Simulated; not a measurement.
# Cost against accuracy in the optics of ZnBr2 (model structure)

How far do the settings move the optical read-outs of ZnBr2 (model structure)? The cell was made here by substitution or stacking, whether or not such a phase is known.

Program: an electronic-structure code. Level of theory: DFT, PBE, plane-wave PAW, default files, scalar-relativistic, independent-particle optical response without local fields. Results are calculated unless marked as measured.

## Step 1: The starting structure

The cell holds 3 atoms: 2 Br and 1 Zn. Cell: a = 3.718 Å, b = 3.718 Å, c = 29.575 Å, α = 90.0°, β = 90.0°, γ = 60.0°. All Mn replaced by Zn in a single layer of MnBr2. Vacuum lies along c. The height across the vacuum is the one that the program set for its solve, not the one typed.

## Step 2: Relaxation

Spectra hang on bond lengths, so the cell is first brought to its minimum.

This step: DFT, PBE, plane-wave PAW, default files, scalar-relativistic, relaxation.

File input.yaml:

```yaml
crystal:
  lattice:
    - [3.71808924, 0.0, 0.0]
    - [1.85904461, 3.21995973, 0.0]
    - [0.0, 0.0, 19.00877751]
  atoms:
    - { symbol: Br, position: [0.66666667, 0.66666667, 0.42405312] }
    - { symbol: Br, position: [0.33333333, 0.33333333, 0.57594688] }
    - { symbol: Zn, position: [0.0, 0.0, 0.5] }
  periodic: [true, true, false]
kpoints:
  mp_grid: { grid: [7, 7, 1] }
scf:
  occupations: { method: fermi_dirac, width: 0.05 }
hamiltonian:
  xc: pbe
  pseudopotentials: { kind: paw }
output:
  forces: true
  stress: true
relax:
  f_tol: 0.02
  max_steps: 50
  cell: {}
```

Launch:

```bash
$ dft run input.yaml --threads 4 --pin off --max-ram 8192MiB --backend cpu --events-out ev --progress --plain --runs-dir out
```

Numbers of over 12 decimals in the logs are rounded to 6 here.

Output:

```text
[...]
F+E_penalty+E_count = -8887.84861864 eV   max|allowed force component| = 1.031e-3 eV/Å   (the final SCF, on the basis selected at the relaxed cell)
  cell:  # Å, volume = 369.4587 Å³
    - [3.798026, 5.897629855503849e-9, 0]
    - [1.899013, 3.289187, 0]
    - [0, 0, 29.574629]
  atoms:
    - { symbol: Br, position: [0.666667, 0.666667, 0.271209] }
    - { symbol: Br, position: [0.333333, 0.333333, 0.371530] }
    - { symbol: Zn, position: [0, 0, 0.321370] }
[key lines of the parts left out:]
SCF converged after 7 iterations
Free energy (F): -8887.848619 eV
Fermi energy:    -5.295621 eV
P = ½ c Tr σ = 0.0004 N/m
```

It took 7.6 s on 4 threads of Intel Xeon Platinum 8488C (Sapphire Rapids), shared host; peak memory 0.67 GiB; 25 s of CPU time.

With the open boundary the program solves in a cell lengthened to 29.6 Å along the normal; volumes below are of that cell.

Step by step:

```
step  energy less that of the first step (eV)  largest force component (eV/Å)  volume (Å³)
   1                                   0.0000                          0.5005       354.07
   2                                  -0.0354                          0.2263       358.96
   3                                  -0.0498                          0.0309       364.75
   4                                  -0.0513                          0.0100       368.60
   5                                  -0.0513                          0.0006       369.46
  6*                                  -0.0522                          0.0010       369.46
```

Relaxation steps marked * repeat the geometry before them on a plane-wave basis chosen anew for their cell, so energy and pressure can jump there.

Forces are held to the 12 operations that the run works with; a distortion that breaks them can't arise in this run.

```
cell as run  before  after  change
      a (Å)   3.718  3.798  +2.1 %
      b (Å)   3.718  3.798  +2.1 %
```

The atoms that moved most (Å, along periodic axes as changes of fractional coordinates times the final cell, across vacuum about the mean position):

```csv
atom,dx,dy,dz,length
Br2,0.000,0.000,0.040,0.040
Br1,0.000,0.000,-0.040,0.040
```

Final coordinates:

```xyz
3
Lattice="3.7980 0.0000 0.0000 1.8990 3.2892 0.0000 0.0000 0.0000 29.5746" Properties=species:S:1:pos:R:3
Br    3.7980    2.1928    8.0209
Br    1.8990    1.0964   10.9879
Zn    0.0000    0.0000    9.5044
```

The relaxation ends with a largest force component of 0.0010 eV/Å.

## Step 3: Spectrum

With the density converged, the vertical transitions are summed over the zone.

This step: DFT, PBE, plane-wave PAW, default files, scalar-relativistic, independent-particle optical response without local fields.

File input.yaml:

```yaml
crystal:
  lattice:
    - [3.7980261565, 5.9e-09, 0.0]
    - [1.8990130731, 3.2891871387, 0.0]
    - [0.0, 0.0, 17.97]
  atoms:
    - { symbol: Br, position: [0.6666666667, 0.6666666667, 0.4174471377] }
    - { symbol: Br, position: [0.3333333333, 0.3333333333, 0.5825528623] }
    - { symbol: Zn, position: [0.0, 0.0, 0.5] }
kpoints:
  mp_grid: { grid: [7, 7, 1] }
scf:
  occupations: { method: fixed }
hamiltonian:
  xc: pbe
  pseudopotentials: { kind: paw }
output:
  optics:
    e_range: [0, 15]
    de: 0.05
    sigma: 0.2
    nscf_kmesh: { grid: [18, 18, 1] }
    bands: { spectra_wanted_up_to: 15 }
```

Output:

```text
[...]
Crystal: 3 atoms, lattice volume = 224.489 Å³
Basis set: ecut = 420 eV, 4405 PW (Γ)
Bands: 17, of which v1, the nominal top of the filled ones, is band 13 counted from 1 (12 counted from 0)
[...]
k-points: 8 of 49
[...]
SCF 1 converged in 9 iterations: F = -8887.848773 eV  dr2 = 3.41e-13
[...]
SCF converged after 9 iterations
Free energy (F): -8887.848773 eV
[...]
Fermi energy:    -3.499654 eV
[...]
(head of the table of spectra)
# eps_inf(xx yy zz) = 2.373179 2.373179 2.178201
# eps_inf_bands = all
# eps_inf_summed_bands(xx yy zz) = 2.350726 2.350726 2.155507
# eps_inf_completed(xx yy zz) = 2.373179 2.373179 2.178201
# k_sum = mesh_cells
# eps2_relative_error = 0.0074
# eps_inf_relative_error = 0.0039
# f_sum_n_eff(xx yy zz) = 15.707396 15.707396 15.672801 of n_electrons = 26.000000
# f_sum_n_eff_momentum_only(xx yy zz) = 15.110536 15.110536 15.122829
# n_bands = 55
# n_bands_set_by = photon_energy
# valid_up_to_ev = 21.134489
# evaluated_top_ev = 37.900000
# all_electron_strengths = true
# band_completion = completed
# lanczos_steps = 8
# wanted_up_to_ev = 15.000000
# change_inside_cells = 0.0001 (estimated)
```

Elapsed: 23 s, on 4 threads; peak memory 1.1 GiB.

Read-outs, printed or worked out from the files:

- static polarisability along x: 1.964 Å
- onset (0.5 % absorbance, or the direct gap if higher): 3.612 eV
- strongest absorbance peak: 6.614 eV
- peak absorbance: 18.47 %
- least direct gap on the mesh: 3.545 eV
- bands summed: 55
- spectra valid up to: 21.13 eV
- program's estimate of the k-sum error in Im epsilon: 0.74 %
- electrons in the f-sum: 15.71

The absorbance of the free sheet, E ∥ x or y has structure finer than the step of the table below, so its rows give means over 0.5 eV, whole bins alone (the curve runs from 0 to 15 eV). Peaks (eV: height): 5.20: 14.0, 6.60: 18.4, 8.15: 14.2, 9.15: 14.1.

Table of absorbance of the free sheet, E ∥ x or y by photon energy; means over each step:

photon energy (eV), absorbance of the free sheet, E ∥ x or y (%) and a bar:
```
      3.0        0.0 
      3.5        0.3 #
      4.0        2.7 #####
      4.5        3.8 #######
      5.0       10.0 ##################
      5.5        9.6 ##################
      6.0        8.7 ################
      6.5       16.3 ##############################
      7.0       11.8 ######################
      7.5        8.0 ###############
      8.0       12.5 #######################
      8.5       11.0 ####################
      9.0       12.8 ########################
      9.5       11.6 #####################
     10.0       12.0 ######################
     10.5       10.3 ###################
     11.0        7.8 ##############
     11.5        7.3 #############
     12.0        7.4 ##############
     12.5        7.0 #############
     13.0        5.9 ###########
     13.5        5.4 ##########
     14.0        6.0 ###########
     14.5        4.2 ########
```

## Step 4: Sum at the mesh points, 17×17×1

Without k·p interpolation the sum runs over the mesh points alone, as most programs do it; it is cheaper and noisier.

Changes to input.yaml since step 3:

```diff
@@ -21,3 +21,4 @@
     sigma: 0.2
-    nscf_kmesh: { grid: [18, 18, 1] }
+    nscf_kmesh: { grid: [17, 17, 1] }
+    kdotp_interpolation: "off"
     bands: { spectra_wanted_up_to: 15 }
```

Output:

```text
[...]
Crystal: 3 atoms, lattice volume = 224.489 Å³
Basis set: ecut = 420 eV, 4405 PW (Γ)
Bands: 17, of which v1, the nominal top of the filled ones, is band 13 counted from 1 (12 counted from 0)
[...]
k-points: 8 of 49
[...]
SCF 1 converged in 9 iterations: F = -8887.848773 eV  dr2 = 3.41e-13
[...]
SCF converged after 9 iterations
Free energy (F): -8887.848773 eV
[...]
Fermi energy:    -3.499654 eV
[...]
(head of the table of spectra)
# eps_inf(xx yy zz) = 2.373149 2.373149 2.178173
# eps_inf_bands = all
# eps_inf_summed_bands(xx yy zz) = 2.350688 2.350688 2.155482
# eps_inf_completed(xx yy zz) = 2.373149 2.373149 2.178173
# k_sum = mesh_points (output.optics.kdotp_interpolation: off)
# eps_inf_relative_error = 0.0016
# f_sum_n_eff(xx yy zz) = 15.706524 15.706524 15.671973 of n_electrons = 26.000000
# f_sum_n_eff_momentum_only(xx yy zz) = 15.109327 15.109327 15.122324
# n_bands = 55
# n_bands_set_by = photon_energy
# valid_up_to_ev = 21.134489
# evaluated_top_ev = 37.550000
# all_electron_strengths = true
# band_completion = completed
# lanczos_steps = 8
# wanted_up_to_ev = 15.000000
```

Run time: 11 s. Hardware: 4 threads; peak memory 0.72 GiB; 40 s of CPU time.

The sum runs over mesh points 0.11 Å⁻¹ apart with no interpolation, so peaks are partly noise of the mesh and static values carry its error.

The absorbance of the free sheet has structure finer than the step of the table below, so its rows give means over 0.5 eV, whole bins alone (the curve runs from 0 to 15 eV). Peaks (eV: height): base run 5.20: 14.0, 6.60: 18.4, 8.15: 14.2, 9.15: 14.1; sum at the mesh points, 17×17×1 5.20: 14.3, 6.60: 18.8, 8.15: 13.9, 9.15: 14.3.

The runs together. Table of absorbance of the free sheet by photon energy; means over each step:

```csv
photon energy (eV),base run (%),"sum at the mesh points, 17×17×1 (%)"
3.0,3.7e-4,2.3e-4
3.5,0.339,0.316
4.0,2.66,2.69
4.5,3.79,3.84
5.0,10.0,10.0
5.5,9.61,9.60
6.0,8.72,8.65
6.5,16.3,16.5
7.0,11.8,11.7
7.5,8.01,7.82
8.0,12.5,12.7
8.5,11.0,11.0
9.0,12.8,12.8
9.5,11.6,11.6
10.0,12.0,12.1
10.5,10.3,10.3
11.0,7.77,7.74
11.5,7.28,7.27
12.0,7.41,7.49
12.5,6.96,6.92
13.0,5.94,5.96
13.5,5.39,5.33
14.0,6.04,6.08
14.5,4.18,4.16
```

The static polarisability stays at 1.96 Å and the least direct gap stays at 3.54 eV, in 48 % of the base run's time.

## Step 5: Norm-conserving files

Against step 3, at the same geometry, the potentials and the cutoff change.

Another family of potentials for the same physics.

This step: DFT, PBE, plane waves, norm-conserving files, scalar-relativistic, independent-particle optical response without local fields.

Changes to input.yaml since step 4:

```diff
@@ -15,3 +15,3 @@
   xc: pbe
-  pseudopotentials: { kind: paw }
+  pseudopotentials: { kind: nc }
 output:
@@ -21,4 +21,3 @@
     sigma: 0.2
-    nscf_kmesh: { grid: [17, 17, 1] }
-    kdotp_interpolation: "off"
+    nscf_kmesh: { grid: [18, 18, 1] }
     bands: { spectra_wanted_up_to: 15 }
```

The cutoff isn't typed and follows the default for these files.

Output:

```text
[...]
Crystal: 3 atoms, lattice volume = 224.489 Å³
Basis set: ecut = 1142.878222 eV, 19767 PW (Γ)
Bands: 21, of which v1, the nominal top of the filled ones, is band 17 counted from 1 (16 counted from 0)
[...]
k-points: 8 of 49
[...]
SCF 1 converged in 7 iterations: F = -6755.810467 eV  dr2 = 5.94e-8
[...]
SCF converged after 7 iterations
Free energy (F): -6755.810467 eV
[...]
Fermi energy:    -3.234846 eV
[...]
(head of the table of spectra)
# eps_inf(xx yy zz) = 2.382195 2.382195 2.187447
# eps_inf_bands = all
# eps_inf_summed_bands(xx yy zz) = 2.356892 2.356892 2.161924
# eps_inf_completed(xx yy zz) = 2.382195 2.382195 2.187447
# k_sum = mesh_cells
# eps2_relative_error = 0.0074
# eps_inf_relative_error = 0.0040
# f_sum_n_eff(xx yy zz) = 16.234586 16.234586 16.197233 of n_electrons = 34.000000
# f_sum_n_eff_momentum_only(xx yy zz) = 17.464958 17.464958 17.441226
# n_bands = 59
# n_bands_set_by = photon_energy
# valid_up_to_ev = 21.171114
# evaluated_top_ev = 148.850000
# band_completion = completed
# lanczos_steps = 13
# wanted_up_to_ev = 15.000000
# change_inside_cells = 0.0001 (estimated)
```

Wall time 93 s (4 threads); peak memory 2.5 GiB.

Numbers from this step:

```
static polarisability along x                         : 1.977 Å
onset (0.5 % absorbance, or the direct gap if higher) : 3.611 eV
strongest absorbance peak                             : 6.622 eV
peak absorbance                                       : 18.52 %
least direct gap on the mesh                          : 3.550 eV
bands summed                                          : 59
spectra valid up to                                   : 21.17 eV
electrons in the f-sum                                : 16.23
```

The absorbance of the free sheet has structure finer than the step of the table below, so its rows give means over 0.5 eV, whole bins alone (the curve runs from 0 to 15 eV). Peaks (eV: height): base run 5.20: 14.0, 6.60: 18.4, 8.15: 14.2, 9.15: 14.1; norm-conserving files 5.20: 14.0, 6.60: 18.5, 8.15: 14.2, 9.15: 14.3.

The runs together. Table of absorbance of the free sheet by photon energy; means over each step:

```csv
photon energy (eV),base run (%),norm-conserving files (%)
3.0,3.7e-4,3.5e-4
3.5,0.339,0.341
4.0,2.66,2.66
4.5,3.79,3.78
5.0,10.0,10.1
5.5,9.61,9.57
6.0,8.72,8.65
6.5,16.3,16.3
7.0,11.8,11.9
7.5,8.01,7.99
8.0,12.5,12.5
8.5,11.0,11.1
9.0,12.8,12.9
9.5,11.6,11.8
10.0,12.0,12.2
10.5,10.3,10.4
11.0,7.77,7.86
11.5,7.28,7.27
12.0,7.41,7.51
12.5,6.96,7.02
13.0,5.94,6.03
13.5,5.39,5.46
14.0,6.04,6.22
14.5,4.18,4.29
```

The static polarisability goes from 1.96 to 1.98 Å, the least direct gap hardly moves (3.545 to 3.550 eV), the onset stays at 3.61 eV and the strongest peak hardly moves (6.614 to 6.622 eV), at 4.0 times the base run's time.

## Step 6: Runs side by side

Times are for 4 threads of Intel Xeon Platinum 8488C (Sapphire Rapids), shared host. Results by setting:

| no. | run | static polarisability along x (Å) | least direct gap on the mesh (eV) | time | memory (GiB) |
| --- | --- | --- | --- | --- | --- |
| 1 | spectrum | 1.964 | 3.545 | 23 s | 1.1 |
| 2 | sum at the mesh points, 17×17×1 (k not converged) | 1.964 | 3.545 | 11 s | 0.72 |
| 3 | norm-conserving files | 1.977 | 3.550 | 93 s | 2.5 |

## Step 7: Results

```
static polarisability along x                         : 1.96 Å
onset (0.5 % absorbance, or the direct gap if higher) : 3.61 eV
strongest absorbance peak                             : 6.61 eV
peak absorbance                                       : 18.5 %
```

In words: The static polarisability changes by under 1 % in “norm-conserving files” and “sum at the mesh points, 17×17×1”. In the base run the highest peak of the absorbance is 18.5 % of normally incident light, at 6.61 eV (E ∥ x, up to 15 eV). Excitons and phonon-assisted transitions are missing, and so are local fields; PBE gaps are as a rule too small, which pulls the onset down and the polarisability up. In the base run ε includes the program's bounded estimate of what the bands above those summed add. In the base run the cell is 18.0 Å high, and the in-plane polarisability is (ε − 1) times that height over 4π; a run in another cell uses its own height.

[Logs are printed without paths, hosts, clocks, repeated set-up lines and the standing remarks that a program may print on its own settings, such as how far it seeks lower states.]

[Hosts, paths, dates, database ids (printed as entryN), source tags and the programs' standing remarks are cut or masked in the printed files.]
